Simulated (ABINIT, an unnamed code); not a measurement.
# AlHO2 (Pmn2_1): G0W0 on several meshes in ABINIT

Wanted: mesh dependence and cost of G0W0 for AlHO2 (Pmn2_1).

Calculated with ABINIT 10.8.3; LDA and many-body steps on it, plane waves.

Report form: the programs' logs are mostly left out.

### Step 1. The starting structure

It takes space group Pmn2_1 (No. 31, orthorhombic). Conventional cell: a = 2.832 Å, b = 4.224 Å, c = 4.712 Å, α = 90.00°, β = 90.00°, γ = 90.00°. Al has 6 O at 1.86 to 2.03 Å nearest. Nearest to H lie 1 O at 1.05 Å. Nearest to O lie 1 H at 1.50 Å and 3 Al at 1.86 to 1.88 Å. O has 1 H at 1.05 Å and 3 Al at 1.96 to 2.03 Å nearest. Farther neighbours and most contacts between anions are not listed.

The cell and positions come from the Crystallography Open Database and are kept as given unless a step says otherwise.

### Step 2. Empty states on the mesh, 4×2×2 mesh, 115 bands

This step: ABINIT 10.8.3; DFT, LDA, plane waves, norm-conserving pseudopotentials.

The sums over transitions need many empty states on a uniform mesh; this step solves for them.

Input file run.abi:

```
acell 3*1.0 Angstrom
rprim 
  2.832030000000 0.000000000000 0.000000000000
  0.000000000000 4.224170000000 0.000000000000
  0.000000000000 0.000000000000 4.712470000000
ntypat 3
znucl 13 1 8
natom 8
typat 1 1 2 2 3 3 3 3
xred 
  0.000000000000 0.725100000000 0.000000000000
  0.500000000000 0.274900000000 0.500000000000
  0.000000000000 0.800200000000 0.483400000000
  0.500000000000 0.199800000000 0.983400000000
  0.000000000000 0.501300000000 0.656000000000
  0.500000000000 0.498700000000 0.156000000000
  0.000000000000 0.000800000000 0.353000000000
  0.500000000000 0.999200000000 0.853000000000
pp_dirpath "pseudos"
pseudos "Al.upf, H.upf, O.upf"
ecut 36
ngkpt 4 2 2
nshiftk 1
shiftk 0 0 0
kptopt 1
chksymbreak 0
irdden 1
istwfk *1
nband 115
prtvol 0
optdriver 6
gwr_task "HDIAGO"
paral_kgb 0
occopt 1
indata_prefix "in"
outdata_prefix "out"
tmpdata_prefix "tmp"
```

On the command line:

```console
> OMP_NUM_THREADS=1 mpirun -n 4 abinit run.abi > log
```

Elapsed: 3.3 min, on 4 MPI ranks of Arm Neoverse N1, shared host; peak memory 3.6 GiB; 13 min of CPU time.

Numbers from this step:

| Quantity | Value |
| --- | --- |
| gap | 6.011 eV |
| k of the valence top | 0, 0, 0 |
| k of the conduction bottom | 0, 0, 0 |
| least direct gap | 6.011 eV |
| k points computed | 12 |
| lowest point of the top converged band, above the valence top | 69.8400 eV |

On this mesh the gap is 6.011 eV.

The density comes from a self-consistent run that is not shown.

### Step 3. Screening, 4×2×2 mesh, 53 bands, screening to 114.3 eV

The RPA dielectric matrix is built and inverted for each q.

This step: RPA screening on LDA, plane waves, norm-conserving pseudopotentials.

Edit run.abi of step 2 so:

```diff
@@ -26,10 +26,11 @@
 chksymbreak 0
-irdden 1
 istwfk *1
-nband 115
-prtvol 0
-optdriver 6
-gwr_task "HDIAGO"
-paral_kgb 0
 occopt 1
+irdwfk 1
+optdriver 3
+nband 53
+ecuteps 4.2
+inclvkb 2
+awtr 1
+symchi 1
 indata_prefix "in"
```

It took 30 s on 4 MPI ranks; peak memory 0.86 GiB; 2 min of CPU time.

Numbers from this step:

| Item | Value |
| --- | --- |
| ε∞ with local fields, on this mesh, along the program's q direction | 3.120 |
| the same without local fields | 3.306 |
| plasma frequency | 27.98 eV |
| plane waves in the screening matrix | 163 |

Local fields lower ε∞ by 6 %. On a Γ-centred mesh this coarse the value itself is usually too large, while a short band sum pulls it down.

### Step 4. 4×2×2

The self-energy is evaluated for the states that the input lists, and the levels follow from it, in one-shot runs by the linearised quasiparticle equation.

This step: G0W0 on LDA, plane waves, norm-conserving pseudopotentials.

Edit run.abi of step 3 so:

```diff
@@ -29,8 +29,15 @@
 irdwfk 1
-optdriver 3
+optdriver 4
 nband 53
+gwcalctyp 0
+ecutsigx 36
+symsigma 1
+nkptgw 1
+kptgw 
+  0.0000000000 0.0000000000 0.0000000000
+bdgw 
+  15 18
 ecuteps 4.2
-inclvkb 2
-awtr 1
-symchi 1
+irdscr 1
+ppmodel 1
 indata_prefix "in"
```

Elapsed: 5.6 s, on 4 MPI ranks; peak memory 0.3 GiB; 22 s of CPU time.

Numbers from this step:

```
G0W0 gap on the points computed              : 8.497 eV
starting gap on the mesh                     : 6.011 eV
k of the valence top                         : 0, 0, 0
k of the conduction bottom                   : 0, 0, 0
Z at the valence top                         : 0.818
Z at the conduction bottom                   : 0.856
least direct G0W0 gap on the computed points : 8.497 eV
```

The gap on the mesh goes from 6.01 eV to 8.50 eV, a correction of +2.49 eV.

### Step 5. Empty states on the mesh, 2×2×2 mesh, 57 bands

This step: DFT, LDA, plane waves, norm-conserving pseudopotentials.

Edit run.abi of step 4 so:

```diff
@@ -21,3 +21,3 @@
 ecut 36
-ngkpt 4 2 2
+ngkpt 2 2 2
 nshiftk 1
@@ -26,18 +26,10 @@
 chksymbreak 0
+iscf -2
+irdden 1
 istwfk *1
-occopt 1
-irdwfk 1
-optdriver 4
-nband 53
-gwcalctyp 0
-ecutsigx 36
-symsigma 1
-nkptgw 1
-kptgw 
-  0.0000000000 0.0000000000 0.0000000000
-bdgw 
-  15 18
-ecuteps 4.2
-irdscr 1
-ppmodel 1
+nband 57
+nbdbuf 4
+tolwfr 1e-09
+nstep 60
+prtvol 0
 indata_prefix "in"
```

Run time: 21 s. Hardware: 4 MPI ranks; peak memory 0.3 GiB.

This step gave:

```
gap                                                           : 6.012 eV
k of the valence top                                          : 0, 0, 0
k of the conduction bottom                                    : 0, 0, 0
least direct gap                                              : 6.012 eV
k points computed                                             : 8
lowest point of the top converged band, above the valence top : 36.47 eV
```

On this mesh the gap is 6.012 eV.

### Step 6. Screening, 2×2×2 mesh, 53 bands, screening to 114.3 eV

This step: RPA screening on LDA, plane waves, norm-conserving pseudopotentials.

Edit run.abi of step 5 so:

```diff
@@ -26,10 +26,11 @@
 chksymbreak 0
-iscf -2
-irdden 1
 istwfk *1
-nband 57
-nbdbuf 4
-tolwfr 1e-09
-nstep 60
-prtvol 0
+occopt 1
+irdwfk 1
+optdriver 3
+nband 53
+ecuteps 4.2
+inclvkb 2
+awtr 1
+symchi 1
 indata_prefix "in"
```

The job ended after 16 s (4 MPI ranks; peak memory 0.69 GiB).

Numbers from this step:

```yaml
eps_infinity_with_local_fields_on_this_mesh_along_the_program_s_q_direction: 3.310
the_same_without_local_fields: 3.507
plasma_frequency: 27.98 eV
plane_waves_in_the_screening_matrix: 163
```

### Step 7. 2×2×2

This step: G0W0 on LDA, plane waves, norm-conserving pseudopotentials.

Edit run.abi of step 6 so:

```diff
@@ -29,8 +29,15 @@
 irdwfk 1
-optdriver 3
+optdriver 4
 nband 53
+gwcalctyp 0
+ecutsigx 36
+symsigma 1
+nkptgw 1
+kptgw 
+  0.0000000000 0.0000000000 0.0000000000
+bdgw 
+  15 18
 ecuteps 4.2
-inclvkb 2
-awtr 1
-symchi 1
+irdscr 1
+ppmodel 1
 indata_prefix "in"
```

It took 4.9 s on 4 MPI ranks; peak memory 0.35 GiB.

This step gave:

```
G0W0 gap on the points computed              : 8.331 eV
starting gap on the mesh                     : 6.012 eV
k of the valence top                         : 0, 0, 0
k of the conduction bottom                   : 0, 0, 0
Z at the valence top                         : 0.821
Z at the conduction bottom                   : 0.857
least direct G0W0 gap on the computed points : 8.331 eV
```

Against G0W0 in ABINIT (4×2×2 mesh, 53 bands, screening to 114.3 eV, Godby-Needs plasmon pole), the gap moves by −0.166 eV.

### Step 8. Empty states on the mesh, 4×4×4 mesh, 57 bands

This step: DFT, LDA, plane waves, norm-conserving pseudopotentials.

Edit run.abi of step 7 so:

```diff
@@ -21,3 +21,3 @@
 ecut 36
-ngkpt 2 2 2
+ngkpt 4 4 4
 nshiftk 1
@@ -26,18 +26,10 @@
 chksymbreak 0
+iscf -2
+irdden 1
 istwfk *1
-occopt 1
-irdwfk 1
-optdriver 4
-nband 53
-gwcalctyp 0
-ecutsigx 36
-symsigma 1
-nkptgw 1
-kptgw 
-  0.0000000000 0.0000000000 0.0000000000
-bdgw 
-  15 18
-ecuteps 4.2
-irdscr 1
-ppmodel 1
+nband 57
+nbdbuf 4
+tolwfr 1e-09
+nstep 60
+prtvol 0
 indata_prefix "in"
```

Run time: 63 s. Hardware: 4 MPI ranks; peak memory 0.36 GiB; 4.2 min of CPU time.

Numbers from this step:

| Item | Value |
| --- | --- |
| gap | 6.012 eV |
| k of the valence top | 0, 0, 0 |
| k of the conduction bottom | 0, 0, 0 |
| least direct gap | 6.012 eV |
| k points computed | 27 |
| lowest point of the top converged band, above the valence top | 36.47 eV |

On this mesh the gap is 6.012 eV.

### Step 9. Screening, 4×4×4 mesh, 53 bands, screening to 114.3 eV

This step: RPA screening on LDA, plane waves, norm-conserving pseudopotentials.

Edit run.abi of step 8 so:

```diff
@@ -26,10 +26,11 @@
 chksymbreak 0
-iscf -2
-irdden 1
 istwfk *1
-nband 57
-nbdbuf 4
-tolwfr 1e-09
-nstep 60
-prtvol 0
+occopt 1
+irdwfk 1
+optdriver 3
+nband 53
+ecuteps 4.2
+inclvkb 2
+awtr 1
+symchi 1
 indata_prefix "in"
```

The job ended after 2.5 min (4 MPI ranks; peak memory 1.5 GiB; 9.9 min of CPU time).

Numbers from this step:

```
ε∞ with local fields, on this mesh, along the program's q direction : 3.086
the same without local fields                                       : 3.271
plasma frequency                                                    : 27.98 eV
plane waves in the screening matrix                                 : 163
```

### Step 10. 4×4×4

This step: G0W0 on LDA, plane waves, norm-conserving pseudopotentials.

Edit run.abi of step 9 so:

```diff
@@ -29,8 +29,15 @@
 irdwfk 1
-optdriver 3
+optdriver 4
 nband 53
+gwcalctyp 0
+ecutsigx 36
+symsigma 1
+nkptgw 1
+kptgw 
+  0.0000000000 0.0000000000 0.0000000000
+bdgw 
+  15 18
 ecuteps 4.2
-inclvkb 2
-awtr 1
-symchi 1
+irdscr 1
+ppmodel 1
 indata_prefix "in"
```

The job ended after 8.5 s (4 MPI ranks; peak memory 0.99 GiB; 34 s of CPU time).

This step gave:

| Quantity | Value |
| --- | --- |
| G0W0 gap on the points computed | 8.488 eV |
| starting gap on the mesh | 6.012 eV |
| k of the valence top | 0, 0, 0 |
| k of the conduction bottom | 0, 0, 0 |
| least direct G0W0 gap on the computed points | 8.488 eV |

Against G0W0 in ABINIT (4×2×2 mesh, 53 bands, screening to 114.3 eV, Godby-Needs plasmon pole), the gap moves by −0.009 eV.

### Step 11. Side by side

Times are wall times on 4 MPI ranks of Arm Neoverse N1, shared host, good to a factor of about two. A run's time includes the screening step that it read.

```csv
run,mesh,bands,screening cutoff (eV),DFT gap (eV),gap on the mesh (eV),direct (eV),ε∞ used,time
4×2×2,4×2×2,53,114.3,6.011,8.497,8.497,3.12,36 s
2×2×2,2×2×2,53,114.3,6.012,8.331,8.331,3.31,21 s
4×4×4,4×4×4,53,114.3,6.012,8.488,8.488,3.09,2.6 min
```

### Step 12. What came out

| Item | Value |
| --- | --- |
| 4×2×2 | 8.497 eV |
| 2×2×2 | 8.331 eV |
| 4×4×4 | 8.488 eV |
| known limits | not at the basis limit; coarse k mesh |

What this shows: 2×2×2: −0.166 eV against 4×2×2. 4×4×4: −0.009 eV against 4×2×2. Bands and cutoff are finite, so the gap is not at the basis limit. The miss can reach some tenths of an eV and take either sign; the mesh is an error of its own. In the G0W0 runs levels were corrected at 1 k point alone, so a gap called «on the mesh» is the least over those, and an edge elsewhere would be missed. The 4×2×2 mesh is coarse for this cell, which bears on the long-range parts of exchange and screening.

[Paths, hosts, dates, memory and timing lines, banners, echoed tables and standing remarks are left out of the program output.]

[Logs are printed without paths, hosts, clocks, repeated set-up lines and the standing remarks that a program may print on its own settings, such as how far it seeks lower states.]

[Runs of the session that timed out or met a known fault of the program may be left out.]

[Hosts, paths, dates, database ids (printed as entryN), source tags and the programs' standing remarks are cut or masked in the printed files.]

[G0W0 gaps are taken among the corrected bands and points alone; a level outside them can change the order at an edge.]

[Where the unnamed code stands beside ABINIT at settings called matched, ABINIT's density can come from a denser mesh and the files from another edition; pairs whose starting gaps differed by over 0.03 eV were left out, so agreement reads better than it is.]
